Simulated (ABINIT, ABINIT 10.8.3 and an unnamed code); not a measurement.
**Do two plane-wave codes agree on TiO2 (Anatase)?**

Wanted: a cross-check of GW on TiO2 (Anatase) between programs and kinds of potentials.

Method: PBE and many-body steps on it, plane waves, in ABINIT 10.8.3 and the unnamed code.

### 1. The starting structure

Symmetry: I4_1/amd, No. 141, tetragonal system. Conventional cell: a = 3.784 Å, b = 3.784 Å, c = 9.515 Å, α = 90.00°, β = 90.00°, γ = 90.00°. Nearest to Ti lie 6 O at 1.93 to 1.98 Å. O has 3 Ti at 1.93 to 1.98 Å nearest. Farther neighbours and most contacts between anions are not listed.

The cell and positions come from the Crystallography Open Database and are kept as given unless a step says otherwise.

### 2. Empty states on the mesh, 4×4×4 mesh, 249 bands

This step: ABINIT 10.8.3; DFT, PBE, plane waves, norm-conserving pseudopotentials.

The sums over transitions need many empty states on a uniform mesh; this step solves for them.

The input, run.abi:

```
acell 3*1.0 Angstrom
rprim 
  -1.892100000000 1.892100000000 4.757300000000
  1.892100000000 -1.892100000000 4.757300000000
  1.892100000000 1.892100000000 -4.757300000000
ntypat 2
znucl 22 8
natom 6
typat 1 1 2 2 2 2
xred 
  0.000000000000 0.000000000000 0.000000000000
  0.750000000000 0.250000000000 0.500000000000
  0.208100000000 0.208100000000 0.000000000000
  0.958100000000 0.458100000000 0.500000000000
  0.541900000000 0.041900000000 0.500000000000
  0.791900000000 0.791900000000 0.000000000000
pp_dirpath "pseudos"
pseudos "Ti.upf, O.upf"
ecut 38
ngkpt 4 4 4
nshiftk 1
shiftk 0 0 0
kptopt 1
chksymbreak 0
iscf -2
irdden 1
istwfk *1
nband 249
nbdbuf 22
tolwfr 1e-09
nstep 60
prtvol 0
indata_prefix "in"
outdata_prefix "out"
tmpdata_prefix "tmp"
```

The run is started by

```console
$ OMP_NUM_THREADS=1 mpirun -n 4 abinit run.abi > log
```

Numbers of over 12 decimals in the logs are rounded to 6 here.

The log of the run:

```text
.Version 10.8.3 of ABINIT. v10.8.2 released Aug 2026.

 Symmetries : space group I4_1/a m d (#141); Bravais tI (body-center tetrag.)
[... echo of the input left out ...]
== DATASET  1 ==================================================================
-   mpi_nproc: 4, omp_nthreads: 1 (-1 if OMP is not activated)

--- !DatasetInfo
iteration_state: {dtset: 1, }
dimensions: {natom: 6, nkpt: 13, mband: 249, nsppol: 1, nspinor: 1, nspden: 1, mpw: 5174, }
cutoff_energies: {ecut:  38.0, pawecutdg:  -1.0, }
[...]
4.31828    4.35266    4.36272    4.36272    4.39716    4.40305    4.40812    4.40812
   4.43939    4.43939    4.44039    4.51875    4.54168    4.54539    4.56230    4.56389
   4.57333
 prteigrs : prtvol=0 or 1, do not print more k-points.

== END DATASET(S) ==============================================================
================================================================================

 -outvars: echo values of variables after computation  --------
            nband         249
             nkpt          13
          spgroup         141
 [... the other variables as echoed above ...]

 Calculation completed.
```

Run time: 5.2 min. Hardware: 4 MPI ranks of Arm Neoverse V1, shared host; peak memory 0.63 GiB.

This step gave:

- gap: 2.189 eV
- k of the valence top: 0.5, 0.5, 0
- k of the conduction bottom: 0, 0, 0
- least direct gap: 2.492 eV
- k points computed: 13
- lowest point of the top converged band, above the valence top: 109.4788 eV

On this mesh the gap is 2.189 eV.

The density comes from a self-consistent run that is not shown.

### 3. Screening, 4×4×4 mesh, 106 bands, screening to 141.5 eV

The RPA dielectric matrix is built and inverted for each q.

This step: RPA screening on PBE, plane waves, norm-conserving pseudopotentials.

Changes to run.abi since step 2:

```diff
@@ -24,10 +24,11 @@
 chksymbreak 0
-iscf -2
-irdden 1
 istwfk *1
-nband 249
-nbdbuf 22
-tolwfr 1e-09
-nstep 60
-prtvol 0
+occopt 1
+irdwfk 1
+optdriver 3
+nband 106
+ecuteps 5.2
+inclvkb 2
+awtr 1
+symchi 1
 indata_prefix "in"
```

The log of the run:

```text
.Version 10.8.3 of ABINIT. v10.8.2 released Aug 2026.

 Symmetries : space group I4_1/a m d (#141); Bravais tI (body-center tetrag.)
[... echo of the input left out ...]
== DATASET  1 ==================================================================
-   mpi_nproc: 4, omp_nthreads: 1 (-1 if OMP is not activated)

--- !DatasetInfo
iteration_state: {dtset: 1, }
dimensions: {natom: 6, nkpt: 13, mband: 106, nsppol: 1, nspinor: 1, nspden: 1, mpw: 5174, }
cutoff_energies: {ecut:  38.0, pawecutdg:  -1.0, }
electrons: {nelect:   4.80000000E+01, charge:   0.00000000E+00, occopt:   1.00000000E+00, tsmear:   1.00000000E-02, }

 SCREENING: Calculation of the susceptibility and dielectric matrices

 Based on a program developped by R.W. Godby, V. Olevano, G. Onida, and L. Reining.
 Incorporated in ABINIT by V. Olevano, G.-M. Rignanese, and M. Torrent.
.Using double precision arithmetic ; gwpc =  8

[... cell and pseudopotentials left out ...]
--------------------------------------------------------------------------------

 ==== K-mesh for the wavefunctions ====
 Number of points in the irreducible wedge :    13
[... list of points left out ...]
 Together with 16 symmetry operations and time-reversal symmetry
 yields    64 points in the full Brillouin Zone.

 ==== Q-mesh for the screening function ====
 Number of points in the irreducible wedge :    13
[... list of points left out ...]
 Together with 16 symmetry operations and time-reversal symmetry
 yields    64 points in the full Brillouin Zone.

 setmesh: FFT mesh size selected  =    72x   72x   72
          total number of points  =       373248

 vcoul_init : cutoff-mode = AUXILIARY_FUNCTION
 q-points for optical limit:   1
     1)      0.000010    0.000020    0.000030

- screening: taking advantage of time-reversal symmetry
- Maximum band index for partially occupied states nbvw = 24
- Remaining bands to be divided among processors   nbcw = 82
- Number of bands treated by each node ~20

 Number of electrons calculated from density =   48.0000; Expected =   48.0000
 average of density, n =  0.104409
 r_s =    1.3174
 omega_plasma =   31.1690 [eV]

 calculating chi0 at frequencies [eV] :
  1    0.000000E+00    0.000000E+00
  2    0.000000E+00    3.116905E+01

--------------------------------------------------------------------------------
  q-point number  1        q = ( 0.000000, 0.000000, 0.000000) [r.l.u.]
--------------------------------------------------------------------------------
[... chi0 elements left out ...]
 For q-point:  0.000010 0.000020 0.000030
  dielectric constant =   6.6653
  dielectric constant without local fields =   7.0367

  Average fulfillment of the sum rule on Im[epsilon] for q-point    1 :     52.04  [%]
[... wings left out ...]
  q-point number  2        q = ( 0.250000, 0.000000, 0.000000) [r.l.u.]
--------------------------------------------------------------------------------
[... chi0 elements left out ...]
  Average fulfillment of the sum rule on Im[epsilon] for q-point    2 :     63.26  [%]

 [... 11 further q-points ...]
```

Run time: 24 min. Hardware: 4 MPI ranks; peak memory 14 GiB.

This step gave:

```
ε∞ with local fields, on this mesh, along the program's q direction : 6.665
the same without local fields                                       : 7.037
plasma frequency                                                    : 31.17 eV
plane waves in the screening matrix                                 : 269
```

Local fields lower ε∞ by 5 %.

### 4. ABINIT, norm-conserving, Godby-Needs plasmon pole

The self-energy is evaluated for the states that the input lists, and the levels follow from it, in one-shot runs by the linearised quasiparticle equation.

This step: G0W0 on PBE, plane waves, norm-conserving pseudopotentials.

Changes to run.abi since step 3:

```diff
@@ -27,8 +27,19 @@
 irdwfk 1
-optdriver 3
+optdriver 4
 nband 106
+gwcalctyp 0
+ecutsigx 38
+symsigma 1
+nkptgw 3
+kptgw 
+  0.5000000000 0.5000000000 0.0000000000
+  0.0000000000 0.0000000000 0.0000000000
+  -0.2500000000 -0.2500000000 0.2500000000
+bdgw 
+  23 26
+  23 26
+  23 26
 ecuteps 5.2
-inclvkb 2
-awtr 1
-symchi 1
+irdscr 1
+ppmodel 1
 indata_prefix "in"
```

The log of the run:

```text
.Version 10.8.3 of ABINIT. v10.8.2 released Aug 2026.

 Symmetries : space group I4_1/a m d (#141); Bravais tI (body-center tetrag.)
[... echo of the input left out ...]
== DATASET  1 ==================================================================
-   mpi_nproc: 4, omp_nthreads: 1 (-1 if OMP is not activated)

--- !DatasetInfo
iteration_state: {dtset: 1, }
dimensions: {natom: 6, nkpt: 13, mband: 106, nsppol: 1, nspinor: 1, nspden: 1, mpw: 5174, }
cutoff_energies: {ecut:  38.0, pawecutdg:  -1.0, }
electrons: {nelect:   4.80000000E+01, charge:   0.00000000E+00, occopt:   1.00000000E+00, tsmear:   1.00000000E-02, }

 SIGMA: Calculation of the GW corrections

 Based on a program developped by R.W. Godby, V. Olevano, G. Onida, and L. Reining.
 Incorporated in ABINIT by V. Olevano, G.-M. Rignanese, and M. Torrent.
.Using double precision arithmetic ; gwpc =  8

[... cell and pseudopotentials left out ...]
--------------------------------------------------------------------------------

 ==== K-mesh for the wavefunctions ====
 Number of points in the irreducible wedge :    13
[... list of points left out ...]
 Together with 16 symmetry operations and time-reversal symmetry
 yields    64 points in the full Brillouin Zone.

 ==== Q-mesh for screening function ====
 Number of points in the irreducible wedge :    13
[... list of points left out ...]
 Together with 16 symmetry operations and time-reversal symmetry
 yields    64 points in the full Brillouin Zone.

 vcoul_init : cutoff-mode = AUXILIARY_FUNCTION
 q-points for optical limit:   1
     1)      0.000010    0.000020    0.000030
 setmesh: FFT mesh size selected  =    72x   72x   72
          total number of points  =       373248

 Number of electrons calculated from density =   48.0000; Expected =   48.0000
 average of density, n =  0.104409
 r_s =    1.3174
 omega_plasma =   31.1690 [eV]

 === KS Band Gaps ===
  >>>> For spin  1
   Minimum direct gap =   2.4917 [eV], located at k-point      :  -0.2500 -0.2500  0.2500
   Fundamental gap    =   2.1887 [eV], Top of valence bands at :   0.5000  0.5000  0.0000
                                       Bottom of conduction at :   0.0000  0.0000  0.0000
 SIGMA fundamental parameters:
 PLASMON POLE MODEL  1
 number of plane-waves for SigmaX                 5117
 number of plane-waves for SigmaC and W            269
 number of plane-waves for wavefunctions          5117
 number of bands                                   106
 number of independent spin polarizations            1
 number of spinorial components                      1
 number of k-points in IBZ                          13
 number of q-points in IBZ                          13
 number of symmetry operations                      16
 number of k-points in BZ                           64
 number of q-points in BZ                           64
 number of frequencies for dSigma/dE                 9
 frequency step for dSigma/dE [eV]                0.25
 number of omega for Sigma on real axis              0
 max omega for Sigma on real axis  [eV]           0.00
 zcut for avoiding poles [eV]                     0.10

 EPSILON^-1 parameters (SCR file):
 dimension of the eps^-1 matrix on file            269
 dimension of the eps^-1 matrix used               269
 number of plane-waves for wavefunctions          5117
 number of bands                                   106
 number of q-points in IBZ                          13
 number of frequencies                               2
 number of real frequencies                          1
 number of imag frequencies                          1

 matrix elements of self-energy operator (all in [eV])

 Perturbative Calculation

--- !SelfEnergy_ee
iteration_state: {dtset: 1, }
kpoint     : [   0.500,    0.500,    0.000, ]
spin       : 1
KS_gap     :    3.429
QP_gap     :    5.195
Delta_QP_KS:    1.766
data: !SigmaeeData |
     Band     E0 <VxcDFT>   SigX SigC(E0)      Z dSigC/dE  Sig(E)    E-E0       E
       23   4.093 -20.082 -24.797   5.014   0.763  -0.311 -19.854   0.228   4.321
       24   4.093 -20.082 -24.797   5.014   0.763  -0.311 -19.854   0.228   4.321
       25   7.522 -21.007 -12.455  -5.961   0.770  -0.299 -19.013   1.994   9.516
       26   7.522 -21.007 -12.455  -5.961   0.770  -0.299 -19.013   1.994   9.516

--- !SelfEnergy_ee
iteration_state: {dtset: 1, }
kpoint     : [   0.000,    0.000,    0.000, ]
spin       : 1
KS_gap     :    2.617
QP_gap     :    4.220
Delta_QP_KS:    1.603
data: !SigmaeeData |
     Band     E0 <VxcDFT>   SigX SigC(E0)      Z dSigC/dE  Sig(E)    E-E0       E
       23   3.664 -19.550 -24.420   5.067   0.760  -0.315 -19.400   0.150   3.814
       24   3.664 -19.550 -24.420   5.067   0.760  -0.315 -19.400   0.150   3.814
[...]
--- !SelfEnergy_ee
iteration_state: {dtset: 1, }
kpoint     : [  -0.250,   -0.250,    0.250, ]
spin       : 1
KS_gap     :    2.492
QP_gap     :    4.058
Delta_QP_KS:    1.566
data: !SigmaeeData |
     Band     E0 <VxcDFT>   SigX SigC(E0)      Z dSigC/dE  Sig(E)    E-E0       E
[...]
24   3.893 -20.281 -24.944   4.943   0.765  -0.307 -20.067   0.214   4.107
       25   6.385 -19.488 -11.831  -5.387   0.784  -0.275 -17.708   1.780   8.164
       26   6.912 -20.310 -12.031  -5.809   0.777  -0.288 -18.391   1.919   8.830

== END DATASET(S) ==============================================================
================================================================================

 -outvars: echo values of variables after computation  --------
           etotal      0.0000000000E+00
            nband         106
             nkpt          13
          spgroup         141
 [... the other variables as echoed above ...]

 Calculation completed.
```

The job ended after 57 s (4 MPI ranks; peak memory 9.2 GiB; 3.8 min of CPU time).

This step gave:

```yaml
g0w0_gap_on_the_points_computed: 3.714 eV
starting_gap_on_the_mesh: 2.189 eV
k_of_the_valence_top: 0.5, 0.5, 0
k_of_the_conduction_bottom: 0, 0, 0
z_at_the_valence_top: 0.763
z_at_the_conduction_bottom: 0.786
least_direct_g0w0_gap_on_the_computed_points: 4.057 eV
```

The gap on the mesh goes from 2.19 eV to 3.71 eV, a correction of +1.53 eV.

(Continued in part 2 of 2.)

[Paths, hosts, dates, memory and timing lines, banners, echoed tables and standing remarks are left out of the program output.]

[Logs are printed without paths, hosts, clocks, repeated set-up lines and the standing remarks that a program may print on its own settings, such as how far it seeks lower states.]

[Runs of the session that timed out or met a known fault of the program may be left out.]

[Hosts, paths, dates, database ids (printed as entryN), source tags and the programs' standing remarks are cut or masked in the printed files.]

[G0W0 gaps are taken among the corrected bands and points alone; a level outside them can change the order at an edge.]

[Where the unnamed code stands beside ABINIT at settings called matched, ABINIT's density can come from a denser mesh and the files from another edition; pairs whose starting gaps differed by over 0.03 eV were left out, so agreement reads better than it is.]
